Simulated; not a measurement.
**Collinear magnetic orders of LaNiO3**

Aim: find out whether LaNiO3 carries moments, and which collinear order costs least.

Calculated with an electronic-structure code; LDA with U = 6 eV on Ni d; plane-wave spin-polarised DFT, collinear, default PAW files, self-consistent single point.

### Step 1. Set-up

It takes space group Pm-3m (No. 221, cubic). The conventional cell has a = 3.857 Å, b = 3.857 Å, c = 3.857 Å, α = 90.00°, β = 90.00°, γ = 90.00°. Nearest to La lie 12 O at 2.73 Å. Nearest to Ni lie 6 O at 1.93 Å. Nearest to O lie 2 Ni at 1.93 Å and 4 La at 2.73 Å. Farther neighbours and most contacts between anions are not listed.

### Step 2. Run 1 (ferro +)

The first start has every moment pointing the same way.

Input file input.yaml:

```yaml
crystal:
  lattice:
    - [3.856999, 0.0, 0.0]
    - [0.0, 3.856999, 0.0]
    - [0.0, 0.0, 3.856999]
  atoms:
    - { symbol: La, position: [0.5, 0.5, 0.5] }
    - { symbol: Ni, position: [0.0, 0.0, 0.0], spin: 2.0 }
    - { symbol: O, position: [0.5, 0.0, 0.0] }
    - { symbol: O, position: [0.0, 0.5, 0.0] }
    - { symbol: O, position: [0.0, 0.0, 0.5] }
magnetization:
  spin_polarized: true
kpoints:
  mp_grid: { grid: [8, 8, 8] }
hamiltonian:
  xc: lda
  hubbard:
    sites: [{ species: Ni, l: d, u_eff: 6.0 }]
    projectors: ortho-atomic
scf:
  occupations: { method: fermi_dirac, width: 0.05 }
checkpoint:
  write: ground.run
  compress: false
  write_wavefunctions: false
  write_every: 100000
```

Started as:

```bash
$ dft run input.yaml --threads 4 --pin off --max-ram 8192MiB --backend cpu --events-out ev --progress --plain --runs-dir out
```

Numbers of over 12 decimals in the logs are rounded to 6 here.

Log:

```text
Engine: dft, x86_64-unknown-linux-gnu
Pseudopotentials: kind: paw
Pseudopotential: La, paw, valence charge 11, recommended cutoff 420 eV (normal), La.paw
Pseudopotential: Ni, paw, valence charge 18, recommended cutoff 420 eV (normal), Ni.paw
Pseudopotential: O, paw, valence charge 6, recommended cutoff 420 eV (normal), O.paw
Functional definition: SPW92
  exchange = slater_x
  correlation = pw_c
Crystal: 5 atoms, lattice volume = 57.378 Å³
Basis set: ecut = 420 eV, 1141 PW (Γ)
Bands: 30, of which v1, the nominal top of the filled ones, is band 24 counted from 1 (23 counted from 0)
Symmetry: 48 space group operations
Space group: Pm-3m (ITA 221), of the structure as read, at distance tolerance 3.9e-5 Å
Magnetic group: BNS 221.92 (UNI 1594), of the structure as read, at distance tolerance 3.9e-5 Å
k-points: 35 of 512
Non-local potential: La, projectors of the file, l = 0: 3, l = 1: 2, l = 2: 2, l = 3: 3
Non-local potential: Ni, projectors of the file, l = 0: 3, l = 1: 2, l = 2: 3, l = 3: 1
Non-local potential: O, projectors of the file, l = 0: 2, l = 1: 2, l = 2: 1
PAW form: soft (Blöchl's): semilocal exchange-correlation on the pseudo side does not see the compensation charge
PAW frozen core: La, regenerated for the run's functional, and the local potential with it (the file was generated under x = pbe(κ = 0.804, μ = 0.219515), c = pbe(β = 0.066725))
PAW frozen core: Ni, regenerated for the run's functional, and the local potential with it (the file was generated under x = pbe(κ = 0.804, μ = 0.219515), c = pbe(β = 0.066725))
PAW frozen core: O, regenerated for the run's functional, and the local potential with it (the file was generated under x = pbe(κ = 0.804, μ = 0.219515), c = pbe(β = 0.066725))
PAW one-centre angular grid: La, 590 points (default); XC on 64 Gauss nodes
PAW one-centre angular grid: Ni, 590 points (default); XC on 64 Gauss nodes
PAW one-centre angular grid: O, 110 points (default); XC on 64 Gauss nodes
Initial density: superposition of atomic densities (chi_scale 0.1, normalization cell, long waves kept (reshape's long-wave potential 0.00 eV rms))
Starting moments: Σ|m| = 2 μB on 1 of 5 sites
Initial wavefunctions: pseudopotential atomic-orbital guess
Functional: x = slater, c = lda
SCF iter   1: F=—  HF=-13517.018358 eV  |F-HF|=—  |Δ(HF+E_count)|=         —  Δρ=1.95e-1 (↑6.29e-2 ↓1.95e-1)  dr2=2.24e1  dr2_m=4.24e0  M=0.469 μB ∫|m|=0.506 μB  β_m=0.30  ethr=3.10e-3  ⟨swp⟩=4.1  Hψ=7253  notcnv=0
preconditioner: auto → Kerker (q_TF=auto, 2.639 Å⁻¹)  [metal: Δε(μ)=0.008 eV  Ē_g=9.634 eV  σ=0.050 eV  W_gap=0.04  n_scr=18 (ndim 8)  ℏωp=29.8 eV  f_vac=0.000  D(μ)=2.43/eV (n_scr^D=18)]
spin=Collinear: Kerker preconditioning applied to the charge; magnetization (m = ρ↑ − ρ↓) channel mixes plain (no charge-response kernel on spin).
SCF iter   2: F=—  HF=-13515.350993 eV  |F-HF|=—  |Δ(HF+E_count)|=    1.67e0  Δρ=5.48e-2 (↑5.48e-2 ↓4.43e-2)  dr2=1.78e0  dr2_m=2.49e-1  M=1.126 μB ∫|m|=1.236 μB  β_m=0.30  ethr=3.10e-3  ⟨swp⟩=3.3  Hψ=5124  notcnv=0  defer=64
SCF iter   3: F=—  HF=-13515.610419 eV  |F-HF|=—  |Δ(HF+E_count)|=   2.59e-1  Δρ=3.33e-2 (↑2.97e-2 ↓3.33e-2)  dr2=3.13e-1  dr2_m=2.45e-1  M=0.955 μB ∫|m|=1.135 μB  β_m=0.30  ethr=3.10e-3  ⟨swp⟩=2.7  Hψ=4529  notcnv=0  defer=77
SCF iter   4: F=—  HF=-13515.914808 eV  |F-HF|=—  |Δ(HF+E_count)|=   3.04e-1  Δρ=2.11e-2 (↑9.12e-3 ↓2.11e-2)  dr2=8.94e-2  dr2_m=1.00e-1  M=0.970 μB ∫|m|=1.158 μB  β_m=1.00  ethr=6.65e-4  ⟨swp⟩=2.8  Hψ=4715  notcnv=0  defer=92
SCF iter   5: F=—  HF=-13516.078606 eV  |F-HF|=—  |Δ(HF+E_count)|=   1.64e-1  Δρ=1.35e-2 (↑3.94e-3 ↓1.35e-2)  dr2=1.35e-1  dr2_m=1.38e-2  M=1.000 μB ∫|m|=1.259 μB  β_m=1.00  ethr=1.90e-4  ⟨swp⟩=2.8  Hψ=4269  notcnv=0  defer=95
SCF iter   6: F=—  HF=-13516.193235 eV  |F-HF|=—  |Δ(HF+E_count)|=   1.15e-1  Δρ=4.61e-3 (↑2.48e-3 ↓4.61e-3)  dr2=2.63e-2  dr2_m=1.41e-3  M=1.000 μB ∫|m|=1.296 μB  β_m=1.00  ethr=1.90e-4  ⟨swp⟩=2.3  Hψ=3562  notcnv=0  defer=92
SCF iter   7: F=—  HF=-13516.250041 eV  |F-HF|=—  |Δ(HF+E_count)|=   5.68e-2  Δρ=4.93e-3 (↑4.93e-3 ↓3.59e-3)  dr2=2.23e-2  dr2_m=2.77e-4  M=1.000 μB ∫|m|=1.312 μB  β_m=0.30  ethr=5.61e-5  ⟨swp⟩=2.1  Hψ=3573  notcnv=0  defer=101
Mixer restart at iter 7: flushing history
spin-set hold released at iteration 7 (site moments contracting): the magnetisation degrees of freedom join the quasi-Newton model from the next iteration; the mixer history was flushed
SCF iter   8: F=—  HF=-13516.279286 eV  |F-HF|=—  |Δ(HF+E_count)|=   2.92e-2  Δρ=2.78e-3 (↑1.29e-3 ↓2.78e-3)  dr2=2.99e-3  dr2_m=1.92e-3  M=1.000 μB ∫|m|=1.351 μB  β_m=0.50  ethr=4.74e-5  ⟨swp⟩=2.2  Hψ=3337  notcnv=0  defer=99
SCF iter   9: F=—  HF=-13516.308659 eV  |F-HF|=—  |Δ(HF+E_count)|=   2.94e-2  Δρ=3.06e-3 (↑2.24e-3 ↓3.06e-3)  dr2=2.10e-3  dr2_m=3.46e-3  M=1.000 μB ∫|m|=1.392 μB  β_m=0.75  ethr=6.37e-6  ⟨swp⟩=2.1  Hψ=3761  notcnv=0  defer=99
[...]
SCF iter  15: F=—  HF=-13516.327468 eV  |F-HF|=—  |Δ(HF+E_count)|=   6.65e-6  Δρ=6.74e-5 (↑6.74e-5 ↓3.43e-5)  dr2=5.08e-6  dr2_m=3.66e-7  M=1.000 μB ∫|m|=1.511 μB  β_m=0.87  ethr=6.37e-8  ⟨swp⟩=2.2  Hψ=3294  notcnv=0  defer=102
SCF iter  16: F=—  HF=-13516.327467 eV  |F-HF|=—  |Δ(HF+E_count)|=         —  Δρ=7.95e-6 (↑6.93e-6 ↓7.95e-6)  dr2=1.31e-7  dr2_m=8.00e-9  M=1.000 μB ∫|m|=1.511 μB  β_m=1.00  ethr=1.08e-8  ⟨swp⟩=2.0  Hψ=3006  notcnv=0  defer=102
Mixer restart at iter 16: flushing history
SCF iter  17: F=—  HF=-13515.127030 eV  |F-HF|=—  |Δ(HF+E_count)|=         —  Δρ=7.78e-2 (↑1.00e-2 ↓7.78e-2)  dr2=2.45e0  dr2_m=8.91e-1  M=0.622 μB ∫|m|=0.766 μB  ethr=1.06e-4  ⟨swp⟩=2.0  Hψ=3160  notcnv=0  defer=92
Mixer restart at iter 17: flushing history
SCF iter  18: F=—  HF=-13516.327467 eV  |F-HF|=—  |Δ(HF+E_count)|=         —  Δρ=7.41e-6 (↑7.09e-6 ↓7.41e-6)  dr2=1.32e-7  dr2_m=7.05e-9  M=1.000 μB ∫|m|=1.511 μB  β_m=0.87  ethr=2.79e-10  ⟨swp⟩=9.1  Hψ=8825  notcnv=0  defer=74
SCF iter  19: F=—  HF=-13516.327467 eV  |F-HF|=—  |Δ(HF+E_count)|=   2.15e-9  Δρ=9.83e-6 (↑9.83e-6 ↓8.85e-6)  dr2=1.56e-7  dr2_m=6.18e-10  M=1.000 μB ∫|m|=1.511 μB  β_m=0.81  ethr=2.79e-10  ⟨swp⟩=2.1  Hψ=4146  notcnv=0  defer=73
iter 20 met the thresholds in force, and the SCF goes on: an eigenvalue changes by 1.24 meV, over its tolerance of 0.50 meV (output.eigenvalues, Limitations)
SCF iter  20: F=-13516.327467 eV  HF=-13516.327467 eV  |F-HF|=7.43e-8  |Δ(HF+E_count)|=   1.23e-8  Δρ=7.44e-6 (↑6.42e-6 ↓7.44e-6)  dr2=7.19e-8  dr2_m=8.37e-10  M=1.000 μB ∫|m|=1.511 μB  β_m=0.68  ethr=2.13e-10  ⟨swp⟩=1.8  Hψ=6017  notcnv=0
SCF iter  21: F=-13516.327467 eV  HF=-13516.327467 eV  |F-HF|=4.65e-9  |Δ(HF+E_count)|=   1.88e-8  Δρ=2.44e-6 (↑1.67e-6 ↓2.44e-6)  dr2=6.56e-9  dr2_m=9.74e-11  M=1.000 μB ∫|m|=1.511 μB  ethr=1.53e-10  ⟨swp⟩=1.2  Hψ=5181  notcnv=0
SCF 1 converged in 21 iterations: F = -13516.327467 eV  dr2 = 6.56e-9
  greatest PAW one-centre occupation: 1.002 electrons in one spin orbital (limit 2), on the Ni atom at site 1 (counted from 0), in its partial waves of l = 1
SCF converged after 21 iterations
an eigenvalue changed by more than its tolerance at an iteration that met the thresholds in force, so the SCF went on 1 time: the last check found none over its tolerance
Magnetization: 1.0000 μB (24.0000 up, 23.0000 down)
Absolute magnetization: 1.5117 μB (∫|ρ↑−ρ↓|, with the PAW one-centre terms)
Spin contamination: 0.1745 ħ² per cell (⟨S²⟩ above its minimum at these occupations)
Per-site moments (μB) at R_I (Å): [(0.00402616, 1.125015), (1.188337, 0.79550604375), (-0.077699, 0.79550604375), (-0.077699, 0.79550604375), (-0.077699, 0.79550604375)]
Free energy (F): -13516.327467 eV
Harris-Foulkes:  -13516.327467 eV  (|F-HF|=4.65e-9)
Internal energy: -13516.322982 eV  (E = F + TS)
E sigma→0 (E₀):  -13516.325224 eV
Entropy (-TS):   -0.004485 eV (-0.897 meV/atom)
Fermi energy:    12.218031 eV
--- Per-component energies (eV) ---
  E_band       = -348.743705
  E_kinetic    = 987.785832
  E_local      = -5841.629368  (includes V_loc(G=0)·N_el)
  E_nonlocal   = 886.626819
  E_hartree    = 2433.753843
  E_xc         = -439.672247
  E_vxc        = -535.603473  (∫ρ·V_xc dr)
  E_hubbard    = 1.941275  (on-site DFT+U / exact-exchange correction)
  E_vhub       = -21.003072  (the Hubbard potential's part of the band-sum identity)
  E_paw        = -7242.978745  (= ΣΔE_a)
  E_vpaw       = -692.433606  (= ΣTr[D̂ρ^β])
  E_aug_tail   = 0.007555  (compensation charges beyond the density's cutoff)
  E_ewald      = -4303.205546
  E_core_change = 1.047601  (= ΣΔE_core)
  E_smearing   = -0.004485  (= −TS)
  E_closure    = -0.000000  (closes the sum)
  Σ components = -13516.327467   (vs F -13516.327467, Δ=0.00e0)
Occupation matrices written to <dir>
```

The job ended after 2.5 s (4 threads of AMD EPYC 9R45, shared host; peak memory 0.56 GiB).

The column dr2 measures how far the density is from self-consistency, as an energy; F and HF (Harris–Foulkes) agree once it is small.

Site moment by atom:

```
atom  site moment (μB)
 La1              0.00
 Ni2              1.19
  O3             -0.08
  O4             -0.08
  O5             -0.08
```

The run ends ferromagnetic, with moments up to 1.19 μB.

### Step 3. Run 2 (antiferro q=(1/2,1/2,1/2) +−)

Wavevectors q are in fractions of the reciprocal vectors of the first cell as typed.

Opposed moments come next; the k mesh has the same density, so that energies compare.

To compare like with like, the orbital state of the lowest run so far is carried over.

This order needs a doubled cell of 10 atoms.

Input file input.yaml:

```yaml
crystal:
  lattice:
    - [7.713998, 0.0, 0.0]
    - [3.856999, 3.856999, 0.0]
    - [3.856999, 0.0, 3.856999]
  atoms:
    - { symbol: La, position: [0.75, 0.5, 0.5] }
    - { symbol: La, position: [0.25, 0.5, 0.5] }
    - { symbol: Ni, position: [0.0, 0.0, 0.0], spin: 2.0 }
    - { symbol: Ni, position: [0.5, 0.0, 0.0], spin: -2.0 }
    - { symbol: O, position: [0.25, 0.0, 0.0] }
    - { symbol: O, position: [0.75, 0.0, 0.0] }
    - { symbol: O, position: [0.75, 0.5, 0.0] }
    - { symbol: O, position: [0.25, 0.5, 0.0] }
    - { symbol: O, position: [0.75, 0.0, 0.5] }
    - { symbol: O, position: [0.25, 0.0, 0.5] }
magnetization:
  spin_polarized: true
kpoints:
  mp_grid: { grid: [4, 8, 8] }
hamiltonian:
  xc: lda
  hubbard:
    occupation_matrices:
      a1_more:
        matrix:
          - [0.8777, 0.0, 0.0, 0.0, 0.0]
          - [0.0, 0.9963, 0.0, 0.0, 0.0]
          - [0.0, 0.0, 0.9963, 0.0, 0.0]
          - [0.0, 0.0, 0.0, 0.8777, 0.0]
          - [0.0, 0.0, 0.0, 0.0, 0.9963]
      a1_less:
        matrix:
          - [0.2832, 0.0, 0.0, 0.0, 0.0]
          - [0.0, 0.9948, 0.0, 0.0, 0.0]
          - [0.0, 0.0, 0.9948, 0.0, 0.0]
          - [0.0, 0.0, 0.0, 0.2832, 0.0]
          - [0.0, 0.0, 0.0, 0.0, 0.9948]
    sites:
      - { site: 2, l: d, u_eff: 6.0, starting_ns: [{ spin: up, occupation_matrix: a1_more }, { spin: down, occupation_matrix: a1_less }] }
      - { site: 3, l: d, u_eff: 6.0, starting_ns: [{ spin: up, occupation_matrix: a1_less }, { spin: down, occupation_matrix: a1_more }] }
    projectors: ortho-atomic
scf:
  occupations: { method: fermi_dirac, width: 0.05 }
  lower_state_search: "off"
checkpoint:
  write: ground.run
  compress: false
  write_wavefunctions: false
  write_every: 100000
```

Log:

```text
[...]
Crystal: 10 atoms, lattice volume = 114.757 Å³
Basis set: ecut = 420 eV, 2229 PW (Γ)
Bands: 59, of which v1, the nominal top of the filled ones, is band 47 counted from 1 (46 counted from 0)
Symmetry: 48 space group operations
[...]
k-points: 19 of 256
[...]
Starting moments: Σ|m| = 4 μB on 2 of 10 sites
Starting magnetic order: antiferromagnet; a translation exchanges its spin sublattices: spin-degenerate at every k-point
[...]
SCF iter   1: F=—  HF=-27035.355449 eV  |F-HF|=—  |Δ(HF+E_count)|=         —  Δρ=1.08e-1 (↑1.08e-1 ↓1.08e-1)  dr2=2.76e1  dr2_m=3.72e0  M=0.000 μB ∫|m|=2.014 μB  β_m=0.30  ethr=3.10e-3  ⟨swp⟩=4.1  Hψ=3533  notcnv=0
[...]
SCF iter  15: F=-27031.930767 eV  HF=-27031.930767 eV  |F-HF|=3.33e-9  |Δ(HF+E_count)|=   1.15e-7  Δρ=2.32e-6 (↑2.32e-6 ↓2.32e-6)  dr2=6.04e-9  dr2_m=4.50e-9  M=0.000 μB ∫|m|=2.002 μB  ethr=1.06e-10  ⟨swp⟩=2.2  Hψ=3070  notcnv=0
SCF 1 converged in 15 iterations: F = -27031.930767 eV  dr2 = 6.04e-9
[...]
SCF converged after 15 iterations
Magnetization: 0.0000 μB (47.0000 up, 47.0000 down)
Absolute magnetization: 2.0025 μB (∫|ρ↑−ρ↓|, with the PAW one-centre terms)
[...]
Per-site moments (μB) at R_I (Å): [(1.1760064165450557e-16, 1.125015), (-1.0585777464928132e-16, 1.125015), (0.898538, 0.79550604375), (-0.898538, 0.79550604375), (4.3498876366108647e-16, 0.79550604375), (-2.8785219881103637e-16, 0.79550604375), (-2.554927490976392e-17, 0.79550604375), (2.97994690801847e-17, 0.79550604375), (-7.604966177854793e-17, 0.79550604375), (7.848737022333838e-17, 0.79550604375)]
Free energy (F): -27031.930767 eV
[...]
Internal energy: -27031.889567 eV  (E = F + TS)
E sigma→0 (E₀):  -27031.910167 eV
Entropy (-TS):   -0.041200 eV (-4.120 meV/atom)
Fermi energy:    12.075085 eV
[...]
--- Specified on-site occupations, and those of the state reported ---
  electrons in the specified blocks: 16.5902 specified, 16.7844 found
  site 2 (l=d) ↓: largest change of an orbital's occupation 0.1021; electrons 3.5508 specified, 3.7504 found; spectral distance 0.1444
  site 3 (l=d) ↑: largest change of an orbital's occupation 0.1021; electrons 3.5508 specified, 3.7504 found; spectral distance 0.1444
[...]
Occupation matrices written to <dir>
```

Elapsed: 1.4 s, on 4 threads; peak memory 0.76 GiB; 4.7 s of CPU time.

Site moment by atom:

```
atom  site moment (μB)
 La1             0.000
 La2             0.000
 Ni3             0.899
 Ni4            -0.899
  O5             0.000
  O6             0.000
  O7             0.000
  O8             0.000
  O9             0.000
 O10             0.000
```

The run ends antiferromagnetic, with moments up to 0.899 μB, 72.4 meV an atom above the first run in free energy.

### Step 4. Order 3, typed as antiferro q=(0,1/2,1/2) +−

The density is converged from the given moments; the state reached depends on that start.

The shells start from the occupation matrices of the lowest run so far, in the hope that the orders share one orbital state.

This order needs a doubled cell of 10 atoms.

This run holds the same structure in another cell (a 7.714 → 3.857 Å, b 5.455 → 7.714 Å, α 60.0 → 45.0°, β 45.0 → 90.0°, γ 45.0 → 90.0°).

input.yaml, the sections that differ from step 3:

```yaml
crystal:
  lattice:
    - [3.856999, 0.0, 0.0]
    - [0.0, 7.713998, 0.0]
    - [0.0, 3.856999, 3.856999]
  atoms:
    - { symbol: La, position: [0.5, 0.0, 0.5] }
    - { symbol: La, position: [0.5, 0.5, 0.5] }
    - { symbol: Ni, position: [0.0, 0.0, 0.0], spin: 2.0 }
    - { symbol: Ni, position: [0.0, 0.5, 0.0], spin: -2.0 }
    - { symbol: O, position: [0.5, 0.0, 0.0] }
    - { symbol: O, position: [0.5, 0.5, 0.0] }
    - { symbol: O, position: [0.0, 0.25, 0.0] }
    - { symbol: O, position: [0.0, 0.75, 0.0] }
    - { symbol: O, position: [0.0, 0.75, 0.5] }
    - { symbol: O, position: [0.0, 0.25, 0.5] }
kpoints:
  mp_grid: { grid: [8, 4, 8] }
# magnetization, hamiltonian, scf, checkpoint: as in step 3
```

Log:

```text
[...]
Crystal: 10 atoms, lattice volume = 114.757 Å³
Basis set: ecut = 420 eV, 2273 PW (Γ)
Bands: 59, of which v1, the nominal top of the filled ones, is band 47 counted from 1 (46 counted from 0)
Symmetry: 16 space group operations
[...]
k-points: 45 of 256
[...]
Starting moments: Σ|m| = 4 μB on 2 of 10 sites
[...]
Free energy (F): -27032.222732 eV
[...]
Internal energy: -27032.202025 eV  (E = F + TS)
E sigma→0 (E₀):  -27032.212378 eV
Entropy (-TS):   -0.020707 eV (-2.071 meV/atom)
Fermi energy:    12.051196 eV
[...]
--- Specified on-site occupations, and those of the state reported ---
  electrons in the specified blocks: 16.5902 specified, 16.7140 found
[...]
Occupation matrices written to <dir>
[key lines of the parts left out:]
SCF converged after 23 iterations
Magnetization: 0.0000 μB (47.0000 up, 47.0000 down)
```

Elapsed: 4.3 s, on 4 threads; peak memory 0.94 GiB.

Site moment by atom:

```
atom  site moment (μB)
 La1              0.00
 La2              0.00
 Ni3              1.02
 Ni4             -1.02
  O5             -0.06
  O6              0.06
  O7              0.00
  O8              0.00
  O9              0.00
 O10              0.00
```

The run ends antiferromagnetic, with moments up to 1.02 μB, 43.2 meV an atom above the first run in free energy.

(Continued in part 2 of 2.)

[Logs and program files are shortened in this print: banners, set-up blocks, solver, clock and traceback lines can be left out without a mark of their own.]

[Logs are printed without paths, hosts, clocks, repeated set-up lines and the standing remarks that a program may print on its own settings, such as how far it seeks lower states.]

[Hosts, paths, dates, database ids (printed as entryN), source tags and the programs' standing remarks are cut or masked in the printed files.]

[Where a cell is said to come from a database of computed structures, the database is the Materials Project.]
